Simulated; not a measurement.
# H_i (bond centre, by O) (0) in a 54-atom cell of SrO (Fm-3m), part 2 of 2

Wanted: the geometry of H_i (bond centre, by O) at charge 0 in SrO (Fm-3m), and the states that it brings. We take a cell of 54 host atoms with 1 H put in.

Plane-wave PAW DFT, r2SCAN; relaxation and single points of a defect supercell.

So far: Starting point; Relaxation, r2SCAN.

## Step 3: Single point

Level of this step: plane-wave PAW DFT, r2SCAN; single point of a neutral defect supercell on the structure relaxed with r2SCAN; PAW set soft_1.

The relaxed structure is kept and the sampling changed to a 2×2×2 shifted mesh. This run also reports how far each state near the gap is spread, and the spin density at the nuclei.

The sampling is now a 2×2×2 shifted mesh.

q0_M1.point/input.yaml

```yaml
crystal:
  checkpoint: "../q0_M1.relax.run"
  host: checkpoint
basis:
  ecutwfc: 500
  xc_grid: 2
hamiltonian:
  xc: r2scan
  pseudopotentials: { kind: paw, paw: { folder: soft_1 } }
kpoints:
  mp_grid: { grid: [2, 2, 2], shift: [0.5, 0.5, 0.5] }
magnetization:
  spin_polarized: true
  initial_magnetization: 1
  spin_locking: { lock_magnetization: hard }
scf:
  occupations: { method: fermi_dirac, width: 0.01 }
  max_iter: 60
output:
  forces: true
  eigenvalues: true
  charged_corrections:
    epsilon: 3.86
    static_epsilon: 21.43
    defect_position: [0.583333, 0.583333, 0.416667]
  eigenstates: { localisation: true }
  populations: true
  efg: {}
checkpoint:
  read: "../q0_M1.relax.run"
  write: "../q0_M1.point.run"
  compress: false
  write_wavefunctions: false
  write_every: 100000
```

The run is started by

```console
dft run input.yaml --threads 4 --pin off --max-ram 15073MiB --backend cpu --events-out ev --progress --plain --runs-dir out
```

Numbers of over 12 decimals in the logs are rounded to 6 here.

Output:

```text
[...]
crystal.checkpoint: the structure is that of <dir>, a `relax` run, at its step 9: its result, under r2scan at a charge of 0 e; 55 atoms read, 0 with a starting moment; crystal.structure_sha256 for this input is
Sr: output.efg is read without spin–orbit coupling, which moves field gradients at and beside such atoms by some per cent and up to a factor of two; PAW files take it under magnetization.noncollinear and magnetization.spin_orbit
[...]
Crystal: 55 atoms, lattice volume = 927.516 Å³
Basis set: ecut = 500 eV, 23505 PW (Γ), exchange–correlation on 160×160×160 points (8 copies of the dense FFT grid, shifted against one another)
Bands: 272, of which v1, the nominal top of the filled ones, is band 217 counted from 1 (216 counted from 0)
Symmetry: 1 space group operations
[...]
k-points: 4 of 8 (time reversal used)
[...]
Stability of the state it starts from, as read at its close in the collinear treatment: not read, because the mixer in use, unlike msr1, does not test its closes by its own steps (another_mixer); its run was given moments
Starting moments: Σ|m| = 1 μB on 55 of 55 sites; this step starts from the density that it was given
[...]
SCF iter   1: F=—  HF=-111444.465901 eV  |F-HF|=—  |Δ(HF+E_count)|=         —  Δρ=2.77e-4 (↑2.77e-4 ↓2.74e-4)  dr2=2.89e-3  dr2_τ=3.75e-5  dr2_m=4.58e-5  M=1.000 μB ∫|m|=1.068 μB  β_m=1.20  ethr=4.03e-7  ⟨swp⟩=11.9  Hψ=21804  notcnv=0  defer=45
eigensolver tolerance schedule calibrated: the retry pair's looser diagonalisation under-reported the residual by θ = 0.40 (0.10/decade); [...]
[...]
SCF iter   2: F=—  HF=-111444.465491 eV  |F-HF|=—  |Δ(HF+E_count)|=   4.10e-4  Δρ=1.14e-4 (↑1.12e-4 ↓1.14e-4)  dr2=5.15e-4  dr2_τ=9.56e-6  dr2_m=1.38e-6  M=1.000 μB ∫|m|=1.068 μB  β_m=1.20  ethr=4.03e-7  ⟨swp⟩=2.0  Hψ=3588  notcnv=0  defer=31  κ⁻¹=1.0e0(r=1)
[...]
SCF iter   9: F=-111444.467157 eV  HF=-111444.467157 eV  |F-HF|=2.87e-9  |Δ(HF+E_count)|=   9.07e-9  Δρ=6.58e-7 (↑6.58e-7 ↓6.24e-7)  dr2=1.04e-8  dr2_τ=1.64e-10  dr2_m=1.44e-10  M=1.000 μB ∫|m|=1.068 μB  ethr=5.85e-12  ⟨swp⟩=3.9  Hψ=5169  notcnv=0
SCF 1 converged in 9 iterations: F = -111444.467157 eV  dr2 = 1.04e-8
[...]
this state was not tested for a lower state beside it, because the mixer in use, unlike msr1, does not test its closes by its own steps (another_mixer; see scf.mixing.algorithm and scf.lower_state_search)
SCF converged after 9 iterations
Magnetization: 1.0000 μB (217.0000 up, 216.0000 down)
Absolute magnetization: 1.0655 μB (∫|ρ↑−ρ↓|, with the PAW one-centre terms)
[...]
Per-site moments (μB) at R_I (Å): [(0.00224897, 1.043846), (0.00111934, 1.037360), (0.0022359, 1.045063), [... 52 left out ...]
Free energy (F): -111444.467157 eV
[...]
Internal energy: -111444.467157 eV  (E = F + TS)
E sigma→0 (E₀):  -111444.467157 eV
Fermi energy:    11.232106 (↑ 11.296101, ↓ 9.499752) eV
[...]
--- Forces (eV/Å), atoms counted from 1 ---
  atom   1  Sr    -0.00348986     0.00470428    -0.00236634
  atom   2  O      0.00342253     0.00509180     0.00689783
  [... 24 atoms left out ...]
  atom  27  Sr    -0.00776180     0.00086553     0.01231490
  [... 3 atoms left out ...]
  atom  31  Sr    -0.00938341     0.01152478    -0.00046882
  [... 2 atoms left out ...]
  atom  34  O     -0.01155387    -0.00801658    -0.00803280
  [... 1 atom left out ...]
  atom  36  O      0.01470427     0.03037759    -0.00165684
  [... 6 atoms left out ...]
  atom  43  Sr     0.01150170    -0.00450737    -0.00395311
  [... 1 atom left out ...]
  atom  45  Sr     0.00192900    -0.00885207    -0.00508804
  atom  46  O     -0.00468228    -0.00281845     0.00006109
  [... 1 atom left out ...]
  atom  48  O      0.00112728     0.00832041    -0.00431312
  [... 3 atoms left out ...]
  atom  52  O      0.01821298     0.00993102     0.01056199
  [... 2 atoms left out ...]
  atom  55  H     -0.00549957    -0.00779583    -0.00495265
  max |Σ_I F_I| component: 2.60e-3 eV/Å
--- PAW observables at the nuclei: V_zz in 10²¹ V/m², potentials from the cell's mean, atoms counted from 1 ---
  [... 52 lines on atoms farther from the defect left out ...]
  atom  27  Sr V_zz =    +3.001901   η = 0.3024   by run symmetry: allowed
            electrostatic potential = -5511.156736 V   contact ρ = 414136.311738 e/Å³   contact ρ_s (e/Å³): all electrons +1.059603, valence +1.001396
  [... 6 lines on atoms farther from the defect left out ...]
  atom  31  Sr V_zz =    +3.001387   η = 0.3051   by run symmetry: allowed
[...]
atom  34  O  V_zz =    -0.511129   η = 0.5346   by run symmetry: allowed
[...]
atom  36  O  V_zz =    -0.522856   η = 0.5388   by run symmetry: allowed
[...]
atom  43  Sr V_zz =    -0.844034   η = 0.7792   by run symmetry: allowed
[...]
atom  45  Sr V_zz =    -0.756962   η = 0.9935   by run symmetry: allowed
[...]
atom  46  O  V_zz =    +0.132913   η = 0.4677   by run symmetry: allowed
[...]
atom  48  O  V_zz =    +0.144621   η = 0.4974   by run symmetry: allowed
[...]
atom  52  O  V_zz =   +11.255861   η = 0.0003   by run symmetry: allowed
[...]
atom  55  H  V_zz =    +1.562005   η = 0.0014   by run symmetry: allowed
[...]
--- Band table (eV; the first three rows and the last of 8) ---
[...]
[... further k-points left out ...]
--- Löwdin populations: 55 sites ---
  site symbol       q [e]    m [muB]
     0     Sr      8.3314     0.0006
     1      O      7.3792     0.0006
  [... 24 atoms left out ...]
    26     Sr      8.3279     0.0215
  [... 3 atoms left out ...]
    30     Sr      8.3279     0.0215
  [... 2 atoms left out ...]
    33      O      7.3713     0.0069
  [... 1 atom left out ...]
    35      O      7.3711     0.0069
  [... 6 atoms left out ...]
    42     Sr      8.3252     0.0021
  [... 1 atom left out ...]
    44     Sr      8.3253     0.0020
    45      O      7.3741    -0.0005
  [... 1 atom left out ...]
    47      O      7.3741    -0.0004
  [... 3 atoms left out ...]
    51      O      7.1206     0.1527
  [... 2 atoms left out ...]
    54      H      0.9576     0.2382
  spilling = 0.018981 (of n_electrons = 433.000000)
```

The job ended after 5.5 min (4 threads of Arm Neoverse V1, shared host; peak memory 6.4 GiB).

Reading the cycles: dr2 is the Hartree energy of the density residual (eV), the measure of convergence; HF is the Harris–Foulkes estimate of the energy, which meets the free energy F at convergence.

Under r2SCAN at a 2×2×2 shifted mesh the largest force component on this structure is 0.03 eV/Å.

From eigenstates.tsv, first k-point; energies on the run's zero. The participation number counts the atoms that a state is spread over, of 55; bands count from 0.

| spin | band | energy (eV) | occupation | participation | largest share on | share |
| --- | --- | --- | --- | --- | --- | --- |
| down | 210 | 7.364 | 1.00 | 19.9 | O44 | 0.11 |
| down | 211 | 7.373 | 1.00 | 20.8 | O32 | 0.08 |
| down | 212 | 7.379 | 1.00 | 23.3 | O34 | 0.07 |
| down | 213 | 7.382 | 1.00 | 21.6 | O6 | 0.09 |
| down | 214 | 7.460 | 1.00 | 20.9 | O44 | 0.09 |
| down | 215 | 7.466 | 1.00 | 19.9 | O44 | 0.08 |
| down | 216 | 11.729 | 0.00 | 45.1 | H55 | 0.06 |
| down | 217 | 11.803 | 0.00 | 49.9 | Sr21 | 0.03 |
| down | 218 | 11.838 | 0.00 | 50.1 | Sr5 | 0.03 |
| down | 219 | 12.193 | 0.00 | 42.7 | H55 | 0.07 |
| down | 220 | 12.278 | 0.00 | 49.4 | Sr33 | 0.03 |
| up | 211 | 7.371 | 1.00 | 20.5 | O32 | 0.08 |
| up | 212 | 7.375 | 1.00 | 23.1 | O44 | 0.07 |
| up | 213 | 7.379 | 1.00 | 21.0 | O6 | 0.10 |
| up | 214 | 7.457 | 1.00 | 20.8 | O44 | 0.09 |
| up | 215 | 7.463 | 1.00 | 20.2 | O44 | 0.08 |
| up | 216 | 10.861 | 1.00 | 6.9 | H55 | 0.33 |
| up | 217 | 11.788 | 0.00 | 49.9 | Sr27 | 0.03 |
| up | 218 | 11.817 | 0.00 | 50.1 | Sr5 | 0.03 |
| up | 219 | 11.951 | 0.00 | 49.3 | Sr7 | 0.03 |
| up | 220 | 12.261 | 0.00 | 49.5 | Sr33 | 0.03 |
| up | 221 | 12.308 | 0.00 | 51.7 | Sr33 | 0.03 |

Under r2SCAN at the first k-point of a 2×2×2 shifted mesh, the highest filled state is spin up, spread over 7 of 55 atoms, and the lowest empty one, 0.87 eV above it, is spin down, spread over 45 of 55 atoms.

Löwdin populations of the atoms near the centre, and their excess over far atoms of the same element, which can also hold differences between inequivalent host sites (the log counts sites from 0):

| atom | distance from the centre (Å) | electrons | excess |
| --- | --- | --- | --- |
| H55 | 1.05 | 0.958 | - |
| Sr27 | 1.41 | 8.328 | -0.004 |
| O52 | 1.42 | 7.121 | -0.256 |
| O48 | 2.88 | 7.374 | -0.002 |
| O46 | 2.89 | 7.374 | -0.002 |
| Sr45 | 2.94 | 8.325 | -0.007 |
| Sr43 | 2.94 | 8.325 | -0.007 |
| O36 | 2.95 | 7.371 | -0.005 |

The largest moments in the atoms' spheres: O52 0.06, H55 0.03, Sr33 0.03, Sr27 0.03, Sr31 0.03, O36 0.01 μB.

Isotropic hyperfine couplings from the contact spin densities (Fermi contact term with core polarisation, no dipolar part), the largest:

| atom | isotope | distance from the centre (Å) | contact spin density (e/Å³) | A (MHz) |
| --- | --- | --- | --- | --- |
| O52 | 17O | 1.42 | 1.69 | -151.7 |
| H55 | 1H | 1.05 | 0.178 | 117.6 |
| Sr33 | 87Sr | 2.99 | 1.08 | -31.1 |
| Sr27 | 87Sr | 1.41 | 1.06 | -30.5 |
| Sr31 | 87Sr | 2.98 | 1.06 | -30.4 |
| O36 | 17O | 2.95 | 0.121 | -10.8 |
| O22 | 17O | 3.95 | 0.120 | -10.8 |
| O34 | 17O | 2.95 | 0.118 | -10.6 |
| Sr15 | 87Sr | 3.77 | 0.185 | -5.3 |
| Sr43 | 87Sr | 2.94 | 0.146 | -4.2 |

From the caveats of place-levels on the r2SCAN run of this state at a 2×2×2 shifted mesh, each cut to its opening words:

- charge 0 (1 μB): its alignment with the host at atomic sites is doubtful: the cell is too small to show whether the defect's potential has decayed: take a larger one
- charge 0 (1 μB): flagged: stability check not made

## Step 4: Summary of results

```json
{
 "charge": "0",
 "total moment": "1.00 μB, locked in the input",
 "energy gained in the first finished relaxation of this state as set up": "6.81 eV, from the start as set up",
 "largest displacement from the places given at the start": "1.04 Å",
 "neighbours of H55": "O 1.06, Sr 2.32, Sr 2.32, Sr 2.32, O 3.08, O 3.08, O 3.09 Å",
 "highest filled state at the first k-point": "spin up, spread over 7 of 55 atoms",
 "lowest empty state at the first k-point": "0.87 eV above it, spin down, spread over 45 of 55 atoms",
 "largest contact hyperfine coupling": "-152 MHz (17O, O52)"
}
```

What this shows: At charge 0 the cell relaxes by 6.81 eV from its start (a figure that depends in part on that start) in its first finished relaxation; after the last one (r2SCAN) atoms stand up to 1.04 Å from the places given at the start; at the first k-point the highest filled state is spread over 7 of 55 atoms and the lowest empty one lies 0.87 eV above it. place-levels (r2SCAN) holds charge 0 at 1 μB, and puts (+1/0) at 3.74 eV (no change of the lowest state) and (0/−1) at 1.60 eV (no change of the lowest state) above the valence top, with a gap of 3.80 eV. The energy fell by 6.806 eV from the randomly displaced start; against the sites as typed, H55 ends farthest off, by 1.04 Å, once the mean shift is taken out. H55 ends 1.05 Å from where it was put, so the defect's name tells the start alone. Keep in mind: r2SCAN makes the gap too small and tends to spread out bound carriers.

[Logs are printed without paths, hosts, clocks, repeated set-up lines and the standing remarks that a program may print on its own settings, such as how far it seeks lower states.]

[Hosts, paths, dates, database ids (printed as entryN), source tags and the programs' standing remarks are cut or masked in the printed files.]

[A defect's name tells the site on which it was built; relaxed atoms can leave that site.]

[For some hosts the program warned that the k-mesh of the response run may be too coarse for force constants and the static dielectric constant; such warnings are not shown here.]
